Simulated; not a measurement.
# MgH2 (Fm-3m): Grüneisen parameters

Does MgH2 (Fm-3m) expand much on heating, by its phonons?

Method: DFT PBEsol, scalar-relativistic, plane waves, norm-conserving pseudopotentials.

This is a report of a sequence of runs, with most program output left out.

## (1) Starting point

Symmetry: Fm-3m, No. 225, cubic system. Conventional cell: a = 4.729 Å, b = 4.729 Å, c = 4.729 Å, α = 90.00°, β = 90.00°, γ = 90.00°. Nearest to Mg lie 8 H at 2.05 Å. Nearest to H lie 4 Mg at 2.05 Å. Farther neighbours are not listed.

## (2) Response at finite wavevector

The cell comes from relaxations at this level that are not shown. Stability and thermal properties need the whole zone. Linear response on a 4×4×4 q mesh gives force constants as far as a supercell of that size would.

The input, input.yaml:

```yaml
crystal:
  lattice:
    - [0.0, 2.3644772613, 2.3644772613]
    - [2.3644772613, 0.0, 2.3644772613]
    - [2.3644772613, 2.3644772613, 0.0]
  atoms:
    - { symbol: Mg, position: [0.0, 0.0, 0.0] }
    - { symbol: H, position: [0.75, 0.75, 0.75] }
    - { symbol: H, position: [0.25, 0.25, 0.25] }
kpoints:
  mp_grid: { grid: [16, 16, 16] }
hamiltonian:
  xc: pbesol
  pseudopotentials: { kind: nc }
scf:
  occupations: { method: methfessel_paxton, width: 0.15 }
output:
  eigenvalues: true
phonons:
  method: dfpt
  qmesh: [4, 4, 4]
  temperatures: { t_max: 1000, t_step: 50 }
  qpath:
    path:
      - [[0.0, 0.0, 0.0], [0.5, 0.0, 0.5], [0.625, 0.25, 0.625]]
      - [[0.375, 0.375, 0.75], [0.0, 0.0, 0.0], [0.5, 0.5, 0.5], [0.5, 0.25, 0.75], [0.5, 0.0, 0.5]]
    npoints: 10
```

The run is started by

```bash
$ dft run input.yaml --threads 4 --pin off --max-ram 7168MiB --backend cpu --events-out ev --progress --plain --runs-dir out
```

Run time: 12 min. Hardware: 4 threads of Arm Neoverse V2, shared host; peak memory 6.2 GiB.

Numbers from this step:

```
volume per atom                                         : 8.813 Å³
gap on the k-mesh                                       : 0 eV
sum-rule residual before enforcement                    : 0.001194 eV/Å²
lowest frequency on the path                            : -1276 cm⁻¹
point group                                             : m-3m
highest frequency on the path or at a solved wavevector : 1272 cm⁻¹
highest optical mode at the zone centre (no LO-TO term) : 1124 cm⁻¹
lowest optical zone-centre mode                         : 707.6 cm⁻¹
lowest mode on the q mesh (acoustic modes at Γ apart)   : -1276 cm⁻¹
```

Frequencies (cm⁻¹) solved at each irreducible wavevector; negative means imaginary. Frequencies by wavevector, by row:

```csv
q in reciprocal lattice units,star,mode 1,mode 2,mode 3,mode 4,mode 5,mode 6,mode 7,mode 8,mode 9
0 0 0,1,0,0,0,707.6,707.6,707.6,1124,1124,1124
0 0 0.25,8,135.6,135.6,188.3,811.5,811.5,850.1,1078,1078,1089
0 0 -0.5,4,172.3,172.3,276.4,974.1,974.1,979.5,979.5,1029,1041
0 0.25 0.25,6,86.4,86.4,251.1,565.7,565.7,797.7,1091,1160,1160
0 0.25 -0.5,24,-377,178.1,220.6,278.3,649.3,688.8,1152,1161,1218
0 0.25 -0.25,12,-150.2,174,264.1,329.4,899.9,922.9,1046,1085,1199
0 -0.5 -0.5,3,-1276,197.1,197.1,333.2,333.2,355.7,1205,1205,1272
0.25 -0.5 -0.25,6,-612,-547,197.2,272,272,1008,1008,1236,1242
```

Symmetry leaves 8 wavevectors to solve. The lowest mode among them, the acoustic zeros apart, lies at q = (0, -0.5, -0.5) and is imaginary, 1276.1i cm⁻¹, so the energy falls along it.

## (3) Relaxing at another volume, volume ratio 0.97

The volume is scaled by 0.97 and held; symmetry leaves nothing to relax, so this is a single point. The modes can then be followed against volume.

input.yaml, the sections that differ from step 2:

```yaml
crystal:
  lattice:
    - [0.0, 2.3405920196, 2.3405920196]
    - [2.3405920196, 0.0, 2.3405920196]
    - [2.3405920196, 2.3405920196, 0.0]
  atoms:
    - { symbol: Mg, position: [0.0, 0.0, 0.0] }
    - { symbol: H, position: [0.75, 0.75, 0.75] }
    - { symbol: H, position: [0.25, 0.25, 0.25] }
output:
  forces: true
  stress: true
  eigenvalues: true
# kpoints, hamiltonian, scf: as in step 2
# phonons: removed
```

Elapsed: 1.8 s, on 4 threads; peak memory 0.39 GiB; 6.6 s of CPU time.

This step gave:

```
pressure        : 1.951 GPa
volume per atom : 8.548 Å³
```

The run ends at a pressure of 1.95 GPa.

## (4) Phonons at the other volume, volume ratio 0.97

The phonons are repeated at this volume on the same k and q meshes.

Changes to input.yaml since step 3:

```diff
@@ -17,4 +17,11 @@
 output:
-  forces: true
-  stress: true
   eigenvalues: true
+phonons:
+  method: dfpt
+  qmesh: [4, 4, 4]
+  temperatures: { t_max: 1000, t_step: 50 }
+  qpath:
+    path:
+      - [[0.0, 0.0, 0.0], [0.5, 0.0, 0.5], [0.625, 0.25, 0.625]]
+      - [[0.375, 0.375, 0.75], [0.0, 0.0, 0.0], [0.5, 0.5, 0.5], [0.5, 0.25, 0.75], [0.5, 0.0, 0.5]]
+    npoints: 10
```

The job ended after 11 min (4 threads; peak memory 6 GiB; 43 min of CPU time).

This step gave:

```
sum-rule residual before enforcement                    : 0.001048 eV/Å²
lowest frequency on the path                            : -1255 cm⁻¹
highest frequency on the path or at a solved wavevector : 1301 cm⁻¹
highest optical mode at the zone centre (no LO-TO term) : 1155 cm⁻¹
lowest optical zone-centre mode                         : 748.7 cm⁻¹
lowest mode on the q mesh (acoustic modes at Γ apart)   : -1255 cm⁻¹
```

Frequencies (cm⁻¹) solved at each irreducible wavevector; negative means imaginary. Frequencies by wavevector, by row:

```csv
q in reciprocal lattice units,star,mode 1,mode 2,mode 3,mode 4,mode 5,mode 6,mode 7,mode 8,mode 9
0 0 0,1,0,0,0,748.7,748.7,748.7,1155,1155,1155
0 0 0.25,8,139.5,139.5,199.8,848.7,848.7,883.1,1110,1110,1120
0 0 -0.5,4,178.8,178.8,293.4,1007,1007,1013,1013,1057,1066
0 0.25 0.25,6,97.6,97.6,258.4,612.4,612.4,833.8,1119,1190,1190
0 0.25 -0.5,24,-302.8,185.9,228.5,296,691.7,723.4,1183,1190,1246
0 0.25 -0.25,12,-59.4,181.1,275.3,380.3,934.1,953.9,1078,1111,1229
0 -0.5 -0.5,3,-1255,206.2,206.2,364.9,401.6,401.6,1236,1236,1301
0.25 -0.5 -0.25,6,-583.2,-496.6,206.3,283,283,1038,1038,1267,1271
```

The highest optical mode at the zone centre (no LO-TO term) is 1155.0 cm⁻¹, +31.5 cm⁻¹ against the base run.

## (5) Relaxing at another volume, volume ratio 1.03

The volume is scaled by 1.03 and held; symmetry leaves nothing to relax, so this is a single point. The modes can then be followed against volume.

input.yaml, the sections that differ from step 4:

```yaml
crystal:
  lattice:
    - [0.0, 2.3878894499, 2.3878894499]
    - [2.3878894499, 0.0, 2.3878894499]
    - [2.3878894499, 2.3878894499, 0.0]
  atoms:
    - { symbol: Mg, position: [0.0, 0.0, 0.0] }
    - { symbol: H, position: [0.75, 0.75, 0.75] }
    - { symbol: H, position: [0.25, 0.25, 0.25] }
output:
  forces: true
  stress: true
  eigenvalues: true
# kpoints, hamiltonian, scf: as in step 4
# phonons: removed
```

Elapsed: 1.8 s, on 4 threads; peak memory 0.4 GiB.

This step gave:

| Quantity | Value |
| --- | --- |
| pressure | -1.706 GPa |
| volume per atom | 9.077 Å³ |

The run ends at a pressure of -1.71 GPa.

## (6) Phonons at the other volume, volume ratio 1.03

Changes to input.yaml since step 5:

```diff
@@ -17,4 +17,11 @@
 output:
-  forces: true
-  stress: true
   eigenvalues: true
+phonons:
+  method: dfpt
+  qmesh: [4, 4, 4]
+  temperatures: { t_max: 1000, t_step: 50 }
+  qpath:
+    path:
+      - [[0.0, 0.0, 0.0], [0.5, 0.0, 0.5], [0.625, 0.25, 0.625]]
+      - [[0.375, 0.375, 0.75], [0.0, 0.0, 0.0], [0.5, 0.5, 0.5], [0.5, 0.25, 0.75], [0.5, 0.0, 0.5]]
+    npoints: 10
```

Run time: 10 min. Hardware: 4 threads; peak memory 6.3 GiB.

Numbers from this step:

```
sum-rule residual before enforcement                    : 0.001120 eV/Å²
lowest frequency on the path                            : -1294 cm⁻¹
highest frequency on the path or at a solved wavevector : 1246 cm⁻¹
highest optical mode at the zone centre (no LO-TO term) : 1093 cm⁻¹
lowest optical zone-centre mode                         : 667.5 cm⁻¹
lowest mode on the q mesh (acoustic modes at Γ apart)   : -1294 cm⁻¹
```

The highest optical mode at the zone centre (no LO-TO term) is 1093.5 cm⁻¹, -30.1 cm⁻¹ against the base run.

## (7) Grüneisen parameters

The Grüneisen parameter of a mode is minus the logarithmic change of its frequency with volume, −d ln ω / d ln V; weighted by heat capacity it gives the expansion.

This step gave:

```
bulk modulus : 60.9 GPa
```

Phonon branches along the path, in cm⁻¹:

```csv
point,branch 1,branch 2,branch 3,branch 4,branch 5,branch 6,branch 7,branch 8,branch 9
Γ,0,0,0,708,708,708,1124,1124,1124
halfway,86,86,251,566,566,798,1091,1160,1160
X,-1276,197,197,333,333,356,1205,1205,1272
halfway,-1163,195,210,312,429,466,1196,1197,1270
U,-872,190,239,288,605,646,1168,1176,1261
jump to K,-872,190,239,288,605,646,1168,1176,1261
halfway,42,157,233,502,950,988,1004,1016,1158
Γ,0,0,0,708,708,708,1124,1124,1124
halfway,136,136,188,812,812,850,1078,1078,1089
L,172,172,276,974,974,980,980,1029,1041
halfway,181,228,238,461,531,1000,1000,1184,1195
W,-612,-547,197,272,272,1008,1008,1236,1242
halfway,-1060,180,198,218,321,678,1161,1214,1266
X,-1276,197,197,333,333,356,1205,1205,1272
```

The same for volume x 0.97:

```csv
point,branch 1,branch 2,branch 3,branch 4,branch 5,branch 6,branch 7,branch 8,branch 9
Γ,0,0,0,749,749,749,1155,1155,1155
X,-1255,206,206,365,402,402,1236,1236,1301
U,-845,199,249,306,649,680,1199,1205,1290
K,-845,199,249,306,649,680,1199,1205,1290
Γ,0,0,0,749,749,749,1155,1155,1155
L,179,179,293,1007,1007,1013,1013,1057,1066
W,-583,-497,206,283,283,1038,1038,1267,1271
X,-1255,206,206,365,402,402,1236,1236,1301
```

The same for volume x 1.03:

```csv
point,branch 1,branch 2,branch 3,branch 4,branch 5,branch 6,branch 7,branch 8,branch 9
Γ,0,0,0,668,668,668,1093,1093,1093
X,-1294,188,188,254,254,347,1176,1176,1246
U,-896,182,229,268,560,613,1139,1148,1233
K,-896,182,229,268,560,613,1139,1148,1233
Γ,0,0,0,668,668,668,1093,1093,1093
L,166,166,259,942,942,948,948,1004,1017
W,-639,-592,188,261,261,978,978,1208,1215
X,-1294,188,188,254,254,347,1176,1176,1246
```

## (8) Summary of results

| Quantity | Value |
| --- | --- |
| bulk modulus | 60.9 GPa |

What this shows: No expansion is given, because modes are imaginary at one volume or more. The highest optical mode at Γ goes from 1155 to 1093 cm⁻¹ as the cell grows, a Grüneisen parameter of 0.91. Branches are matched by rank, so values near crossings are rough. With no gap, or one that is small against the smearing, the frequencies hang on the k mesh and the smearing, most of all near Kohn anomalies. A phonon run warned that its eigensolver left some bands unconverged in a pass.

[Logs are printed without paths, hosts, clocks, repeated set-up lines and the standing remarks that a program may print on its own settings, such as how far it seeks lower states.]

[Hosts, paths, dates, database ids (printed as entryN), source tags and the programs' standing remarks are cut or masked in the printed files.]
